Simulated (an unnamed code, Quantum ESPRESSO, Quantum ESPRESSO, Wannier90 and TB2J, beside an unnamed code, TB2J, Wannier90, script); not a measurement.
## Ti3Al: exchange couplings from Wannier functions

Aim: the exchange couplings of Ti3Al from a Wannier model by TB2J, checked against a sum over the plane-wave states themselves.

Calculated with Quantum ESPRESSO, Wannier90 and TB2J, beside the unnamed code; PBE, plane waves, collinear spins.

This account leaves out most program logs.

In doubt: couplings from runs with rigid moments are approximate, which bears on exchange couplings and what follows from them.

### 1. Starting point

The structure is cubic, space group Fm-3m (No. 225). Conventional cell: a = 6.464 Å, b = 6.464 Å, c = 6.464 Å, α = 90.00°, β = 90.00°, γ = 90.00°. Nearest to Ti lie 4 Ti at 2.80 Å and 4 Al at 2.80 Å. Nearest to Ti lie 8 Ti at 2.80 Å. Al has 8 Ti at 2.80 Å nearest. Farther neighbours are not listed.

As a file:

```cif
data_structure
_symmetry_space_group_name_H-M 'Fm-3m'
_symmetry_Int_Tables_number 225
_cell_length_a 6.4636
_cell_length_b 6.4636
_cell_length_c 6.4636
_cell_angle_alpha 90.000
_cell_angle_beta 90.000
_cell_angle_gamma 90.000
_cell_volume 270.03
loop_
_atom_site_label
_atom_site_type_symbol
_atom_site_symmetry_multiplicity
_atom_site_Wyckoff_symbol
_atom_site_fract_x
_atom_site_fract_y
_atom_site_fract_z
_atom_site_occupancy
Ti1 Ti 8 c 0.25000 0.25000 0.75000 1
Ti2 Ti 4 a 0.00000 0.00000 0.00000 1
Al1 Al 4 b 0.50000 0.00000 0.00000 1
```

The cell is taken from the Materials Project. The cell comes from a database of computed structures and need not be a phase that has been made.

### 2. Collinear state

Isotropic couplings come from the two spin channels of a collinear state, so this run has no spin–orbit coupling. It also sets the energy scale for the windows.

Starting order: signs +−+ on the magnetic atoms.

scf.in

```
&control
  calculation = 'scf', prefix = 'w', outdir = './tmp', pseudo_dir = './pseudo'
/
&system
  ibrav = 0, nat = 4, ntyp = 3
  ecutwfc = 63
  occupations = 'smearing', smearing = 'fd', degauss = 0.003675
  nbnd = 46
  nspin = 2
  starting_magnetization(1) = 0.125
  starting_magnetization(2) = -0.125
/
&electrons
  conv_thr = 1e-09, mixing_beta = 0.7, mixing_mode = 'plain', electron_maxstep = 100
/
CELL_PARAMETERS angstrom
 0.00000000 3.23178100 3.23178100
 3.23178100 0.00000000 3.23178100
 3.23178100 3.23178100 0.00000000
ATOMIC_SPECIES
 Ti1 1.0 Ti.upf
 Ti2 1.0 Ti.upf
 Al 1.0 Al.upf
ATOMIC_POSITIONS crystal
 Ti1 0.75000000 0.75000000 0.75000000
 Ti2 0.25000000 0.25000000 0.25000000
 Ti1 0.00000000 0.00000000 0.00000000
 Al 0.50000000 0.50000000 0.50000000
K_POINTS automatic
 4 4 4 0 0 0
```

The run is started by

```
$ OMP_NUM_THREADS=1 mpirun -n 4 pw.x -nk 4 -in scf.in > scf.out
```

On 4 MPI ranks of Intel Xeon Platinum 8488C (Sapphire Rapids), shared host.

This step gave:

```yaml
fermi_energy: 12.03 eV
magnetization: 2.54 μB
absolute_magnetization: 2.61 μB
```

Spin moment in the sphere by atom:

```csv
atom,spin moment in the sphere (μB)
Ti1,0.39
Ti2,0.39
Ti3,1.17
Al4,-0.03
```

The run ends ferromagnetic; some typed moments changed sign, turned or fell under 0.15 μB.

### 3. States on the Wannier mesh

This interface needs every point of a uniform mesh, without symmetry, and many empty states for the outer window.

nscf.in

```
&control
  calculation = 'nscf', prefix = 'w', outdir = './tmp', pseudo_dir = './pseudo', verbosity = 'low'
/
&system
  ibrav = 0, nat = 4, ntyp = 3
  ecutwfc = 63
  occupations = 'smearing', smearing = 'fd', degauss = 0.003675
  nbnd = 76
  nspin = 2
  starting_magnetization(1) = 0.125
  starting_magnetization(2) = -0.125
  nosym = .true., noinv = .true.
/
&electrons
  conv_thr = 1e-09, mixing_beta = 0.7, mixing_mode = 'plain', electron_maxstep = 100, diago_full_acc = .true.
/
CELL_PARAMETERS angstrom
 0.00000000 3.23178100 3.23178100
 3.23178100 0.00000000 3.23178100
 3.23178100 3.23178100 0.00000000
ATOMIC_SPECIES
 Ti1 1.0 Ti.upf
 Ti2 1.0 Ti.upf
 Al 1.0 Al.upf
ATOMIC_POSITIONS crystal
 Ti1 0.75000000 0.75000000 0.75000000
 Ti2 0.25000000 0.25000000 0.25000000
 Ti1 0.00000000 0.00000000 0.00000000
 Al 0.50000000 0.50000000 0.50000000
K_POINTS crystal
27
 0.0000000000 0.0000000000 0.0000000000 0.03703704
 0.0000000000 0.0000000000 0.3333333333 0.03703704
 0.0000000000 0.0000000000 0.6666666667 0.03703704
 ... (the rest of the uniform mesh)
```

The run is started by

```
$ OMP_NUM_THREADS=1 mpirun -n 4 pw.x -nk 4 -in nscf.in > nscf.out
```

### 4. The interface to Wannier90, spin up

Overlaps and projections are written for Wannier90; the same call with spin_component = 'down' serves the other channel.

pw2wan.in

```
&inputpp
  outdir = './tmp', prefix = 'w', seedname = 'w_up'
  write_mmn = .true., write_amn = .true., spin_component = 'up'
/
```

The run is started by

```
$ OMP_NUM_THREADS=1 mpirun -n 4 pw2wannier90.x -in pw2wan.in > pw2wannier90_up.out
```

### 5. Wannier90, spin up

The subspace is chosen for smoothness across the zone with the frozen states kept; with no localisation steps the functions are the projections of the trial orbitals on that subspace.

w_up.win

```
num_wann = 31
num_bands = 64
exclude_bands = 1-12
dis_win_max = 48.87
dis_froz_max = 14.03
dis_num_iter = 100
dis_conv_tol = 1e-7
dis_mix_ratio = 0.8
num_iter = 0
conv_tol = 1e-6
conv_window = 4
num_print_cycles = 50
guiding_centres = true
write_hr = true
write_xyz = true
begin projections
f=0.750000,0.750000,0.750000:s;p;d
f=0.250000,0.250000,0.250000:s;p;d
f=0.000000,0.000000,0.000000:s;p;d
f=0.500000,0.500000,0.500000:s;p
end projections
begin unit_cell_cart
ang
 0.00000000 3.23178100 3.23178100
 3.23178100 0.00000000 3.23178100
 3.23178100 3.23178100 0.00000000
end unit_cell_cart
begin atoms_frac
Ti 0.75000000 0.75000000 0.75000000
Ti 0.25000000 0.25000000 0.25000000
Ti 0.00000000 0.00000000 0.00000000
Al 0.50000000 0.50000000 0.50000000
end atoms_frac
mp_grid = 3 3 3
begin kpoints
 0.0000000000 0.0000000000 0.0000000000
 0.0000000000 0.0000000000 0.3333333333
 0.0000000000 0.0000000000 0.6666666667
 ... (the rest of the uniform mesh)
end kpoints
```

The run is started by

```
$ OMP_NUM_THREADS=1 mpirun -n 4 wannier90.x w_up > wannier90_up.out
```

Wannier90's subspace iteration was stopped at its cap, which is common practice; the check of the interpolation is the first test of the model.

Numbers from this step:

```yaml
gauge_invariant_spread: 24.38 Å²
diagonal_spread: 0.003390 Å²
off_diagonal_spread: 19.01 Å²
total_spread: 43.39 Å²
```

Interpolated by postw90 (geninterp) along a path through the zone, the model misses the run's bands near the Fermi energy by 29 meV r.m.s. (180 meV at most).

### 6. Wannier90, spin down

w_dn.win is the same file as w_up.win; the overlaps are those of the other spin channel.

The run is started by

```
$ OMP_NUM_THREADS=1 mpirun -n 4 wannier90.x w_dn > wannier90_dn.out
```

This step gave:

| Property | Result |
| --- | --- |
| gauge-invariant spread | 24.47 Å² |
| diagonal spread | 0.002933 Å² |
| off-diagonal spread | 19.51 Å² |
| total spread | 43.98 Å² |

Interpolated by postw90 (geninterp) along a path through the zone, the model misses the run's bands near the Fermi energy by 38 meV r.m.s. (190 meV at most).

### 7. Couplings by TB2J, mesh 5×5×5

TB2J builds Green's functions from the two spin models and rotates the on-site exchange splitting of each magnetic atom.

The run is started by

```
$ OMP_NUM_THREADS=1 wann2J.py --posfile POSCAR --efermi 12.0336 --kmesh 5 5 5 --elements Ti --prefix_up w_up --prefix_down w_dn --emin -8.9 --nz 60 --rcut 8 --np 1 --output_path TB2J_results > tb2j.out
```

exchange.out, its first lines:

```text
==========================================================================================
Information:
Exchange parameters generated by TB2J 0.9.22
 Input from collinear Wannier90 data.
 Tight binding data from ./.
 Prefix of wannier function files:w_up and w_dn.
Warning: Please check if the noise level of Wannier function Hamiltonian to make sure it is much smaller than the exchange values.

Wannier90 WS interpolation: global ndegen Wigner-Seitz weights (scheme 1).

==========================================================================================
Cell (Angstrom):
0.00000000  3.23178100  3.23178100
3.23178100  0.00000000  3.23178100
3.23178100  3.23178100  0.00000000

==========================================================================================
Atoms:
(Note: charge and magmoms only count the wannier functions.)
Atom number        x             y             z       w_charge  w_magmom
Ti1             4.84767150    4.84767150    4.84767150    5.5800    0.1734
Ti2             1.61589050    1.61589050    1.61589050    3.7180    0.4046
Ti3             0.00000000    0.00000000    0.00000000    4.8917    0.8321
Al1             3.23178100    3.23178100    3.23178100    2.1712   -0.0631
Total                                                    16.3608    1.3470

==========================================================================================
Orbitals used in decomposition:
The name of the orbitals for the decomposition:
Ti1 : ['orb_1', 'orb_2', 'orb_3', 'orb_4', 'orb_5', 'orb_6', 'orb_7', 'orb_8', 'orb_9']
Ti2 : ['orb_1', 'orb_2', 'orb_3', 'orb_4', 'orb_5', 'orb_6', 'orb_7', 'orb_8', 'orb_9']
Ti3 : ['orb_1', 'orb_2', 'orb_3', 'orb_4', 'orb_5', 'orb_6', 'orb_7', 'orb_8', 'orb_9']

==========================================================================================
Exchange:
    i      j          R        J_iso(meV)          vector          distance(A)
----------------------------------------------------------------------------------------
   Ti3   Ti1   ( -1,  -1,  -1)  0.1157   (-1.616, -1.616, -1.616)  2.799
J_iso:  0.1157
Combined J tensor (meV) [J = Jiso*I + DMI_antisymmetric + Jani_symmetric]:
[[0.116 0.    0.   ]
 [0.    0.116 0.   ]
 [0.    0.    0.116]]
----------------------------------------------------------------------------------------
   Ti3   Ti1   ( -1,  -1,   0) -1.4922   ( 1.616,  1.616, -1.616)  2.799
J_iso: -1.4922
Combined J tensor (meV) [J = Jiso*I + DMI_antisymmetric + Jani_symmetric]:
[[-1.492  0.     0.   ]
 [ 0.    -1.492  0.   ]
 [ 0.     0.    -1.492]]
----------------------------------------------------------------------------------------
   Ti1   Ti3   (  1,   1,   0) -1.4922   (-1.616, -1.616,  1.616)  2.799
J_iso: -1.4922
Combined J tensor (meV) [J = Jiso*I + DMI_antisymmetric + Jani_symmetric]:
[[-1.492  0.     0.   ]
 [ 0.    -1.492  0.   ]
 [ 0.     0.    -1.492]]
----------------------------------------------------------------------------------------
   Ti1   Ti3   (  1,   1,   1)  0.1157   ( 1.616,  1.616,  1.616)  2.799
J_iso:  0.1157
```

### 8. Couplings by TB2J, mesh 7×7×7

A finer mesh tests the convergence of the sums.

The run is started by

```
$ OMP_NUM_THREADS=1 wann2J.py --posfile POSCAR --efermi 12.0336 --kmesh 7 7 7 --elements Ti --prefix_up w_up --prefix_down w_dn --emin -8.9 --nz 60 --rcut 8 --np 1 --output_path TB2J_results > tb2j.out
```

Hardware: 1 MPI rank.

From the coarser to the finer mesh the mean of the nearest shell goes from 0.677 to 0.524 meV, so these sums are not converged.

### 9. The force theorem without a model

The same theorem can be summed over the plane-wave states with the whole exchange field, which needs no model and serves as the reference.

input.yaml

```yaml
crystal:
  lattice:
    - [0.0, 3.231781, 3.231781]
    - [3.231781, 0.0, 3.231781]
    - [3.231781, 3.231781, 0.0]
  atoms:
    - { symbol: Ti, position: [0.75, 0.75, 0.75], spin: 1.0 }
    - { symbol: Ti, position: [0.25, 0.25, 0.25], spin: -1.0 }
    - { symbol: Ti, position: [0.0, 0.0, 0.0], spin: 1.0 }
    - { symbol: Al, position: [0.5, 0.5, 0.5] }
magnetization:
  spin_polarized: true
kpoints:
  mp_grid: { grid: [4, 4, 4] }
scf:
  occupations: { method: fermi_dirac, width: 0.1 }
  max_iter: 120
hamiltonian:
  xc: pbe
output:
  eigenstates:
    nscf_kmesh: { grid: [7, 7, 7] }
    top_band: c58
    exchange_couplings: { magnetic: [{ species: Ti }], moments: rigid }
```

The run is started by

```
$ dft run input.yaml --threads 4 --pin off --max-ram 8192MiB --backend cpu --events-out ev --progress --plain --runs-dir out
```

The job ended after 8.4 s (4 threads; peak memory 0.53 GiB).

Both sets by shell (meV; means, or a range where the pairs of a shell differ clearly):

```csv
pair,distance (Å),pairs,TB2J,without a model
Ti-Ti,2.799,16,-1.60 to 2.66,8.24
Ti-Ti,3.232,12,-0.495 to -0.314,-0.191
Ti-Ti,4.570,36,-0.0434 to 0.381,0.0445 to 1.67
Ti-Ti,5.359,48,-0.122 to 0.0853,0.126
Ti-Ti,5.598,16,-0.149 to 0.0272,-0.161 to 0.00708
Ti-Ti,6.464,18,-0.067 to -0.0021,-0.571 to 0.0105
Ti-Ti,7.044,48,-0.049 to 0.0154,-0.00969
Ti-Ti,7.226,48,-0.0233 to -6.0e-4,0.0151
```

### 10. Results

```json
{
  "J of Ti-Ti at 2.799 Å, TB2J (E = −Σ J e·e, ordered pairs)": "-1.60 to 2.66 meV",
  "J of Ti-Ti at 2.799 Å, without a model": "8.24 meV",
  "r.m.s. difference over the listed pairs": "96 % of the reference"
}
```

**Reading.** For the strongest shell of the reference, Ti-Ti at 2.799 Å, TB2J gives -1.60 to 2.66 meV and the sum without a model 8.24 meV; over all listed pairs the two differ by 96 % of the reference (r.m.s.). Bonds that the symmetry of this state makes equal differ in TB2J by up to 160 % of its largest coupling, so the Wannier model or TB2J's handling of it breaks the symmetry, and the couplings can't be used. TB2J takes the on-site part of the exchange splitting and leaves out spin-dependent hoppings, so its couplings hang on the Wannier functions; known faults of TB2J with misplaced Wannier centres can add to a miss. The reference is free of that choice, but its convergence in the mesh wasn't tested. Potentials (norm-conserving and PAW), meshes and smearings (0.05 and 0.1 eV) differ too, and the largest site moments are 1.17 and 1.01 μB. Both rotate rigid moments at a frozen potential, which can miss size and sign. The run left the typed order; the couplings belong to the state that it reached.

[Logs and program files are shortened in this print: banners, set-up blocks, solver, clock and traceback lines can be left out without a mark of their own.]

[Logs are printed without paths, hosts, clocks, repeated set-up lines and the standing remarks that a program may print on its own settings, such as how far it seeks lower states.]

[Hosts, paths, dates, database ids (printed as entryN), source tags and the programs' standing remarks are cut or masked in the printed files.]

[Where a cell is said to come from a database of computed structures, the database is the Materials Project.]

[Lattice constants of own cells that a recipe calls measured were typed without a cited source.]

[This study's Quantum ESPRESSO runs used version 7.5.]
